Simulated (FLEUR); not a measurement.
# MnSe: cost and accuracy of the Hubbard U, part 2 of 4

Aim: see how far the moments and order energies of MnSe move with the Hubbard U, and what each rung costs.

FLEUR MaX-R8.1; PBE with several values of U; all-electron FLAPW, Dirac cores, scalar-relativistic bands.

So far, largest spin moment in the muffin-tin sphere (μB): step 2 (rung 1 (U = 1 eV on Mn d), start ferro +) 4.59; step 3 (rung 1 (U = 1 eV on Mn d), start antiferro q=(0,1/2,1/2) +-) 4.55.

The database entry behind the starting cell differs from later determinations by our own check (about 0.4 % short), so it need not match the best structure at ambient conditions.

### Step 4. Rung 2 (U = 2.5 eV on Mn d), start ferro +

Level of this step: PBE with U = 2.5 eV on Mn d; all-electron FLAPW, Dirac cores, scalar-relativistic bands (FLEUR).

The k list default-1 (kpts.xml, not shown) is a Γ-centred 8×8×8 mesh.

Input file inp.xml:

```
<?xml version="1.0" encoding="UTF-8" standalone="no"?>
<fleurInput fleurInputVersion="0.39">
   <comment>
      MnSe
   </comment>
   <calculationSetup>
      <cutoffs Kmax="3.6" Gmax="10.8" GmaxXC="10.8" numbands="0"/>
      <scfLoop itmax="130" minDistance="0.0001" maxIterBroyd="15" imix="Anderson" alpha="0.05" precondParam="0.7" spinf="2.0" sdNocoIR="T"/>
      <coreElectrons ctail="T" frcor="F" kcrel="0" coretail_lmax="0"/>
      <xcFunctional name="pbe" relativisticCorrections="F"/>
      <magnetism jspins="2"/>
      <soc l_soc="F" theta="0.0" phi="0.0" spav="F"/>
      <expertModes spex="0" secvar="F"/>
      <geometryOptimization l_f="F" forcealpha="1.0" forcemix="BFGS" epsdisp="0.00001" epsforce="0.00001"/>
      <ldaU l_linMix="F" mixParam="0.05" spinf="1.0"/>
   </calculationSetup>
   <cell>
      <bzIntegration valenceElectrons="31.0" mode="hist" fermiSmearingEnergy="0.00183747">
         <kPointListSelection listName="default-1"/>
         <xi:include xmlns:xi="http://www.w3.org/2001/XInclude" href="kpts.xml"> </xi:include>
      </bzIntegration>
      <xi:include xmlns:xi="http://www.w3.org/2001/XInclude" href="sym.xml"> </xi:include>
      <bulkLattice scale="1.0">
         <bravaisMatrix>
            <row-1>    0.0000000000000000     5.1400550589120000     5.1400550589120000</row-1>
            <row-2>    5.1400550589120000     0.0000000000000000     5.1400550589120000</row-2>
            <row-3>    5.1400550589120000     5.1400550589120000     0.0000000000000000</row-3>
         </bravaisMatrix>
      </bulkLattice>
   </cell>
   <atomSpecies>
      <species name="Manganese 4.500" element="Mn" atomicNumber="25">
         <mtSphere radius="2.51" gridPoints="829" logIncrement="0.015"/>
         <atomicCutoffs lmax="10" lnonsphr="8"/>
         <electronConfig flipSpins="F">
            <coreConfig>(1s1/2) (2s1/2) (2p1/2) (2p3/2)</coreConfig>
            <valenceConfig>(3s1/2) (3p1/2) (3p3/2) (4s1/2) (3d3/2) (3d5/2)</valenceConfig>
            <stateOccupation state="(3d3/2)" spinUp="1.75" spinDown="0.25"/>
            <stateOccupation state="(3d5/2)" spinUp="3.0" spinDown="0.0"/>
         </electronConfig>
         <energyParameters s="4" p="4" d="3" f="4"/>
         <ldaU l="2" U="2.5" J="0.0" l_amf="F"/>
         <lo type="SCLO" l="0" n="3" eDeriv="0"/>
         <lo type="SCLO" l="1" n="3" eDeriv="0"/>
      </species>
      <species name="Selenium (Se)" element="Se" atomicNumber="34">
         <mtSphere radius="2.51" gridPoints="829" logIncrement="0.015"/>
         <atomicCutoffs lmax="10" lnonsphr="8"/>
         <electronConfig flipSpins="F">
            <coreConfig>(1s1/2) (2s1/2) (2p1/2) (2p3/2) (3s1/2) (3p1/2) (3p3/2)</coreConfig>
            <valenceConfig>(4s1/2) (3d3/2) (3d5/2) (4p1/2) (4p3/2)</valenceConfig>
            <stateOccupation state="(4p1/2)" spinUp="0.666667" spinDown="0.666667"/>
            <stateOccupation state="(4p3/2)" spinUp="1.333333" spinDown="1.333333"/>
         </electronConfig>
         <energyParameters s="4" p="4" d="3" f="4"/>
      </species>
   </atomSpecies>
   <atomGroups>
      <atomGroup species="Manganese 4.500">
         <relPos label="                   1">.0000000000 .0000000000 .0000000000</relPos>
         <force calculate="T" relaxXYZ="TTT"/>
      </atomGroup>
      <atomGroup species="Selenium (Se)">
         <relPos label="                   2">1.000/2.000 1.000/2.000 1.000/2.000</relPos>
         <force calculate="T" relaxXYZ="TTT"/>
      </atomGroup>
   </atomGroups>
   <output dos="F" band="F" slice="F">
      <bandDOS minEnergy="-.5*Htr" maxEnergy="0.5*Htr" sigma="0.015" storeEVData="T"/>
      <plotting iplot="0" polar="F">
         <plot TwoD="T" vec1="  1.0  0.0  0.0" vec2="  0.0  1.0  0.0" vec3="  0.0  0.0  1.0" zero="  0.0  0.0  0.0" file="plot"/>
      </plotting>
      <moessbauerParams electricFieldGradient="F" isomerShift="F" coreHyperfine="F" valenceHyperfine="F"/>
   </output>
</fleurInput>
```

Input file crystal.txt:

```
MnSe
&input film=F cartesian=F /
0.00000000000  2.72000000000  2.72000000000
2.72000000000  0.00000000000  2.72000000000
2.72000000000  2.72000000000  0.00000000000
1.8897261246
1.0 1.0 1.0

2
25 0.00000000000  0.00000000000  0.00000000000 : 4.500
34 0.50000000000  0.50000000000  0.50000000000

&kpt div1=8 div2=8 div3=8 gamma=T /
```

Launch:

```bash
OMP_NUM_THREADS=1 inpgen -f crystal.txt > inpgen.log  # inp.xml is then edited as shown
OMP_NUM_THREADS=1 mpirun -n 4 fleur_MPI > fleur.log
```

Output:

```text
[banner, memory and clock lines left out]
Welcome to FLEUR        (www.flapw.de)
      MaX-Release 8.1          (www.max-centre.eu)

 ========== k-point set info ==========
 Selected k-point list: default-1
 k-point list type: mesh
 0 x 0 x 0
 Number of k points: 32

 [... set-up left out ...]
 no density matrix found ... skipping LDA+U
 Reset of history
 Iteration:     1   Distance:       5.12161707 me/bohr^3
 Iteration:     2   Distance:       6.48478542 me/bohr^3
 Iteration:     3   Distance:       6.12542090 me/bohr^3
 Iteration:     4   Distance:       1.51054841 me/bohr^3
[...]
[... left out ...]
            <freeEnergy value="-3588.8768490938"/>
            <extrapolationTo0K value="-3588.8768489499"/>
         </totalEnergy>
         [... left out ...]
         <ldaUDensityMatrixConvergence>
            <distance spin="1" distance="0.000000"/>
            <distance spin="2" distance="0.000000"/>
         </ldaUDensityMatrixConvergence>
         <densityConvergence units="me/bohr^3">
            <chargeDensity spin="1" distance="0.0000133818"/>
            <chargeDensity spin="2" distance="0.0000132086"/>
            <overallChargeDensity distance="0.0000184414"/>
            <spinDensity distance="0.0000191570"/>
         </densityConvergence>
      </iteration>
```

Run time: 21 s. Hardware: 4 MPI ranks of Arm Neoverse N1, shared host; peak memory 0.23 GiB.

This step gave:

- free energy: -97658.3141 eV
- program's band gap on this mesh (in a metal only a level spacing): 0.6867 eV
- magnetization: 5 μB
- final state: ferromagnetic
- largest moment: 4.657 μB

The largest moment moves by +0.06 μB from rung 1, at 1.1 times its CPU time.

### Step 5. Rung 2 (U = 2.5 eV on Mn d), start antiferro q=(0,1/2,1/2) +-

The k list default-1 (kpts.xml, not shown) is a Γ-centred 8×4×8 mesh.

inp.xml: that of step 4 with these lines changed.

```diff
@@ -17,3 +17,3 @@
    <cell>
-      <bzIntegration valenceElectrons="31.0" mode="hist" fermiSmearingEnergy="0.00183747">
+      <bzIntegration valenceElectrons="62.0" mode="hist" fermiSmearingEnergy="0.00183747">
          <kPointListSelection listName="default-1"/>
@@ -25,4 +25,4 @@
             <row-1>    0.0000000000000000     5.1400550589120000     5.1400550589120000</row-1>
-            <row-2>    5.1400550589120000     0.0000000000000000     5.1400550589120000</row-2>
-            <row-3>    5.1400550589120000     5.1400550589120000     0.0000000000000000</row-3>
+            <row-2>   10.2801101178240000     0.0000000000000000    10.2801101178240000</row-2>
+            <row-3>   10.2801101178240000     5.1400550589120000     5.1400550589120000</row-3>
          </bravaisMatrix>
@@ -39,2 +39,16 @@
             <stateOccupation state="(3d5/2)" spinUp="3.0" spinDown="0.0"/>
+         </electronConfig>
+         <energyParameters s="4" p="4" d="3" f="4"/>
+         <ldaU l="2" U="2.5" J="0.0" l_amf="F"/>
+         <lo type="SCLO" l="0" n="3" eDeriv="0"/>
+         <lo type="SCLO" l="1" n="3" eDeriv="0"/>
+      </species>
+      <species name="Manganese -4.500" element="Mn" atomicNumber="25">
+         <mtSphere radius="2.51" gridPoints="829" logIncrement="0.015"/>
+         <atomicCutoffs lmax="10" lnonsphr="8"/>
+         <electronConfig flipSpins="F">
+            <coreConfig>(1s1/2) (2s1/2) (2p1/2) (2p3/2)</coreConfig>
+            <valenceConfig>(3s1/2) (3p1/2) (3p3/2) (4s1/2) (3d3/2) (3d5/2)</valenceConfig>
+            <stateOccupation state="(3d3/2)" spinUp="0.25" spinDown="1.75"/>
+            <stateOccupation state="(3d5/2)" spinUp="0.0" spinDown="3.0"/>
          </electronConfig>
@@ -62,4 +76,12 @@
       </atomGroup>
+      <atomGroup species="Manganese -4.500">
+         <relPos label="                   2">.0000000000 1.000/2.000 .0000000000</relPos>
+         <force calculate="T" relaxXYZ="TTT"/>
+      </atomGroup>
       <atomGroup species="Selenium (Se)">
-         <relPos label="                   2">1.000/2.000 1.000/2.000 1.000/2.000</relPos>
+         <relPos label="                   3">1.000/2.000 .0000000000 1.000/2.000</relPos>
+         <force calculate="T" relaxXYZ="TTT"/>
+      </atomGroup>
+      <atomGroup species="Selenium (Se)">
+         <relPos label="                   4">1.000/2.000 1.000/2.000 1.000/2.000</relPos>
          <force calculate="T" relaxXYZ="TTT"/>
```

Input file crystal.txt:

```
MnSe
&input film=F cartesian=F /
0.00000000000  2.72000000000  2.72000000000
5.44000000000  0.00000000000  5.44000000000
5.44000000000  2.72000000000  2.72000000000
1.8897261246
1.0 1.0 1.0

4
25 0.00000000000  0.00000000000  0.00000000000 : 4.500
25 0.00000000000  0.50000000000  0.00000000000 : -4.500
34 0.50000000000  0.00000000000  0.50000000000
34 0.50000000000  0.50000000000  0.50000000000

&kpt div1=8 div2=4 div3=8 gamma=T /
```

Output:

```text
[banner, memory and clock lines left out]
Welcome to FLEUR        (www.flapw.de)
      MaX-Release 8.1          (www.max-centre.eu)

 ========== k-point set info ==========
 Selected k-point list: default-1
 k-point list type: mesh
 0 x 0 x 0
 Number of k points: 80

 [... set-up left out ...]
 no density matrix found ... skipping LDA+U
 Reset of history
 Iteration:     1   Distance:       5.32960560 me/bohr^3
 Iteration:     2   Distance:       5.98875820 me/bohr^3
 Iteration:     3   Distance:       5.65232438 me/bohr^3
 Iteration:     4   Distance:       1.49059018 me/bohr^3
[...]
[... left out ...]
            <freeEnergy value="-7177.7550344365"/>
            <extrapolationTo0K value="-7177.7550344365"/>
         </totalEnergy>
         [... left out ...]
         <ldaUDensityMatrixConvergence>
            <distance spin="1" distance="0.000000"/>
            <distance spin="2" distance="0.000000"/>
         </ldaUDensityMatrixConvergence>
         <densityConvergence units="me/bohr^3">
            <chargeDensity spin="1" distance="0.0000139149"/>
            <chargeDensity spin="2" distance="0.0000140213"/>
            <overallChargeDensity distance="0.0000241981"/>
            <spinDensity distance="0.0000139603"/>
         </densityConvergence>
      </iteration>
```

The job ended after 2.7 min (4 MPI ranks; peak memory 0.48 GiB; 11 min of CPU time).

Read from the output:

| Quantity | Value |
| --- | --- |
| free energy | -195316.6646 eV |
| program's band gap on this mesh (in a metal only a level spacing) | 1.194 eV |
| magnetization | 0 μB |
| final state | antiferromagnetic |
| largest moment | 4.620 μB |

This start lies -18.2 meV a seeded atom from the first, a change of +15.9 meV since rung 1; its largest moment is 4.62 μB.

### Step 6. Rung 3 (U = 4 eV on Mn d), start ferro +

The k list default-1 (kpts.xml, not shown) is a Γ-centred 8×8×8 mesh.

inp.xml: that of step 5 with these lines changed.

```diff
@@ -17,3 +17,3 @@
    <cell>
-      <bzIntegration valenceElectrons="62.0" mode="hist" fermiSmearingEnergy="0.00183747">
+      <bzIntegration valenceElectrons="31.0" mode="hist" fermiSmearingEnergy="0.00183747">
          <kPointListSelection listName="default-1"/>
@@ -25,4 +25,4 @@
             <row-1>    0.0000000000000000     5.1400550589120000     5.1400550589120000</row-1>
-            <row-2>   10.2801101178240000     0.0000000000000000    10.2801101178240000</row-2>
-            <row-3>   10.2801101178240000     5.1400550589120000     5.1400550589120000</row-3>
+            <row-2>    5.1400550589120000     0.0000000000000000     5.1400550589120000</row-2>
+            <row-3>    5.1400550589120000     5.1400550589120000     0.0000000000000000</row-3>
          </bravaisMatrix>
@@ -41,17 +41,3 @@
          <energyParameters s="4" p="4" d="3" f="4"/>
-         <ldaU l="2" U="2.5" J="0.0" l_amf="F"/>
-         <lo type="SCLO" l="0" n="3" eDeriv="0"/>
-         <lo type="SCLO" l="1" n="3" eDeriv="0"/>
-      </species>
-      <species name="Manganese -4.500" element="Mn" atomicNumber="25">
-         <mtSphere radius="2.51" gridPoints="829" logIncrement="0.015"/>
-         <atomicCutoffs lmax="10" lnonsphr="8"/>
-         <electronConfig flipSpins="F">
-            <coreConfig>(1s1/2) (2s1/2) (2p1/2) (2p3/2)</coreConfig>
-            <valenceConfig>(3s1/2) (3p1/2) (3p3/2) (4s1/2) (3d3/2) (3d5/2)</valenceConfig>
-            <stateOccupation state="(3d3/2)" spinUp="0.25" spinDown="1.75"/>
-            <stateOccupation state="(3d5/2)" spinUp="0.0" spinDown="3.0"/>
-         </electronConfig>
-         <energyParameters s="4" p="4" d="3" f="4"/>
-         <ldaU l="2" U="2.5" J="0.0" l_amf="F"/>
+         <ldaU l="2" U="4.0" J="0.0" l_amf="F"/>
          <lo type="SCLO" l="0" n="3" eDeriv="0"/>
@@ -76,12 +62,4 @@
       </atomGroup>
-      <atomGroup species="Manganese -4.500">
-         <relPos label="                   2">.0000000000 1.000/2.000 .0000000000</relPos>
-         <force calculate="T" relaxXYZ="TTT"/>
-      </atomGroup>
       <atomGroup species="Selenium (Se)">
-         <relPos label="                   3">1.000/2.000 .0000000000 1.000/2.000</relPos>
-         <force calculate="T" relaxXYZ="TTT"/>
-      </atomGroup>
-      <atomGroup species="Selenium (Se)">
-         <relPos label="                   4">1.000/2.000 1.000/2.000 1.000/2.000</relPos>
+         <relPos label="                   2">1.000/2.000 1.000/2.000 1.000/2.000</relPos>
          <force calculate="T" relaxXYZ="TTT"/>
```

Input file crystal.txt:

```
MnSe
&input film=F cartesian=F /
0.00000000000  2.72000000000  2.72000000000
2.72000000000  0.00000000000  2.72000000000
2.72000000000  2.72000000000  0.00000000000
1.8897261246
1.0 1.0 1.0

2
25 0.00000000000  0.00000000000  0.00000000000 : 4.500
34 0.50000000000  0.50000000000  0.50000000000

&kpt div1=8 div2=8 div3=8 gamma=T /
```

Output:

```text
[banner, memory and clock lines left out]
Welcome to FLEUR        (www.flapw.de)
      MaX-Release 8.1          (www.max-centre.eu)

 ========== k-point set info ==========
 Selected k-point list: default-1
 k-point list type: mesh
 0 x 0 x 0
 Number of k points: 32

 [... set-up left out ...]
 no density matrix found ... skipping LDA+U
 Reset of history
 Iteration:     1   Distance:       5.12161707 me/bohr^3
 Iteration:     2   Distance:       7.22587796 me/bohr^3
 Iteration:     3   Distance:       6.83651444 me/bohr^3
 Iteration:     4   Distance:       1.59728736 me/bohr^3
[...]
[... left out ...]
            <freeEnergy value="-3588.8658385797"/>
            <extrapolationTo0K value="-3588.8658385797"/>
         </totalEnergy>
         [... left out ...]
         <ldaUDensityMatrixConvergence>
            <distance spin="1" distance="0.000000"/>
            <distance spin="2" distance="0.000000"/>
         </ldaUDensityMatrixConvergence>
         <densityConvergence units="me/bohr^3">
            <chargeDensity spin="1" distance="0.0000119863"/>
            <chargeDensity spin="2" distance="0.0000131054"/>
            <overallChargeDensity distance="0.0000213494"/>
            <spinDensity distance="0.0000132306"/>
         </densityConvergence>
      </iteration>
```

Run time: 19 s. Hardware: 4 MPI ranks; peak memory 0.23 GiB.

This step gave:

| Quantity | Value |
| --- | --- |
| free energy | -97658.0145 eV |
| program's band gap on this mesh (in a metal only a level spacing) | 1.304 eV |
| magnetization | 5 μB |
| final state | ferromagnetic |
| largest moment | 4.704 μB |

The largest moment moves by +0.05 μB from rung 2, at 0.96 times its CPU time.

### Step 7. Rung 3 (U = 4 eV on Mn d), start antiferro q=(0,1/2,1/2) +-

The k list default-1 (kpts.xml, not shown) is a Γ-centred 8×4×8 mesh.

inp.xml: that of step 6 with these lines changed.

```diff
@@ -17,3 +17,3 @@
    <cell>
-      <bzIntegration valenceElectrons="31.0" mode="hist" fermiSmearingEnergy="0.00183747">
+      <bzIntegration valenceElectrons="62.0" mode="hist" fermiSmearingEnergy="0.00183747">
          <kPointListSelection listName="default-1"/>
@@ -25,4 +25,4 @@
             <row-1>    0.0000000000000000     5.1400550589120000     5.1400550589120000</row-1>
-            <row-2>    5.1400550589120000     0.0000000000000000     5.1400550589120000</row-2>
-            <row-3>    5.1400550589120000     5.1400550589120000     0.0000000000000000</row-3>
+            <row-2>   10.2801101178240000     0.0000000000000000    10.2801101178240000</row-2>
+            <row-3>   10.2801101178240000     5.1400550589120000     5.1400550589120000</row-3>
          </bravaisMatrix>
@@ -39,2 +39,16 @@
             <stateOccupation state="(3d5/2)" spinUp="3.0" spinDown="0.0"/>
+         </electronConfig>
+         <energyParameters s="4" p="4" d="3" f="4"/>
+         <ldaU l="2" U="4.0" J="0.0" l_amf="F"/>
+         <lo type="SCLO" l="0" n="3" eDeriv="0"/>
+         <lo type="SCLO" l="1" n="3" eDeriv="0"/>
+      </species>
+      <species name="Manganese -4.500" element="Mn" atomicNumber="25">
+         <mtSphere radius="2.51" gridPoints="829" logIncrement="0.015"/>
+         <atomicCutoffs lmax="10" lnonsphr="8"/>
+         <electronConfig flipSpins="F">
+            <coreConfig>(1s1/2) (2s1/2) (2p1/2) (2p3/2)</coreConfig>
+            <valenceConfig>(3s1/2) (3p1/2) (3p3/2) (4s1/2) (3d3/2) (3d5/2)</valenceConfig>
+            <stateOccupation state="(3d3/2)" spinUp="0.25" spinDown="1.75"/>
+            <stateOccupation state="(3d5/2)" spinUp="0.0" spinDown="3.0"/>
          </electronConfig>
@@ -62,4 +76,12 @@
       </atomGroup>
+      <atomGroup species="Manganese -4.500">
+         <relPos label="                   2">.0000000000 1.000/2.000 .0000000000</relPos>
+         <force calculate="T" relaxXYZ="TTT"/>
+      </atomGroup>
       <atomGroup species="Selenium (Se)">
-         <relPos label="                   2">1.000/2.000 1.000/2.000 1.000/2.000</relPos>
+         <relPos label="                   3">1.000/2.000 .0000000000 1.000/2.000</relPos>
+         <force calculate="T" relaxXYZ="TTT"/>
+      </atomGroup>
+      <atomGroup species="Selenium (Se)">
+         <relPos label="                   4">1.000/2.000 1.000/2.000 1.000/2.000</relPos>
          <force calculate="T" relaxXYZ="TTT"/>
```

Input file crystal.txt:

```
MnSe
&input film=F cartesian=F /
0.00000000000  2.72000000000  2.72000000000
5.44000000000  0.00000000000  5.44000000000
5.44000000000  2.72000000000  2.72000000000
1.8897261246
1.0 1.0 1.0

4
25 0.00000000000  0.00000000000  0.00000000000 : 4.500
25 0.00000000000  0.50000000000  0.00000000000 : -4.500
34 0.50000000000  0.00000000000  0.50000000000
34 0.50000000000  0.50000000000  0.50000000000

&kpt div1=8 div2=4 div3=8 gamma=T /
```

Output:

```text
[banner, memory and clock lines left out]
Welcome to FLEUR        (www.flapw.de)
      MaX-Release 8.1          (www.max-centre.eu)

 ========== k-point set info ==========
 Selected k-point list: default-1
 k-point list type: mesh
 0 x 0 x 0
 Number of k points: 80

 [... set-up left out ...]
 no density matrix found ... skipping LDA+U
 Reset of history
 Iteration:     1   Distance:       5.32960560 me/bohr^3
 Iteration:     2   Distance:       6.91093673 me/bohr^3
 Iteration:     3   Distance:       6.53741133 me/bohr^3
 Iteration:     4   Distance:       1.57490449 me/bohr^3
[...]
[... left out ...]
            <freeEnergy value="-7177.7323301175"/>
            <extrapolationTo0K value="-7177.7323301175"/>
         </totalEnergy>
         [... left out ...]
         <ldaUDensityMatrixConvergence>
            <distance spin="1" distance="0.000000"/>
            <distance spin="2" distance="0.000000"/>
         </ldaUDensityMatrixConvergence>
         <densityConvergence units="me/bohr^3">
            <chargeDensity spin="1" distance="0.0000116516"/>
            <chargeDensity spin="2" distance="0.0000116321"/>
            <overallChargeDensity distance="0.0000209636"/>
            <spinDensity distance="0.0000101321"/>
         </densityConvergence>
      </iteration>
```

Run time: 2.7 min. Hardware: 4 MPI ranks; peak memory 0.49 GiB; 11 min of CPU time.

Numbers from this step:

```yaml
free_energy: -195316.0468 eV
program_s_band_gap_on_this_mesh_in_a_metal_only_a_level_spacing: 1.390 eV
magnetization: 0 μB
final_state: antiferromagnetic
largest_moment: 4.677 μB
```

This start lies -8.9 meV a seeded atom from the first, a change of +9.3 meV since rung 2; its largest moment is 4.68 μB.

(Part 2 of 4 ends here.)

[Logs and program files are shortened in this print: banners, set-up blocks, solver, clock and traceback lines can be left out without a mark of their own.]

[Logs are printed without paths, hosts, clocks, repeated set-up lines and the standing remarks that a program may print on its own settings, such as how far it seeks lower states.]

[Hosts, paths, dates, database ids (printed as entryN), source tags and the programs' standing remarks are cut or masked in the printed files.]

[Where a cell is said to come from a database of computed structures, the database is the Materials Project.]
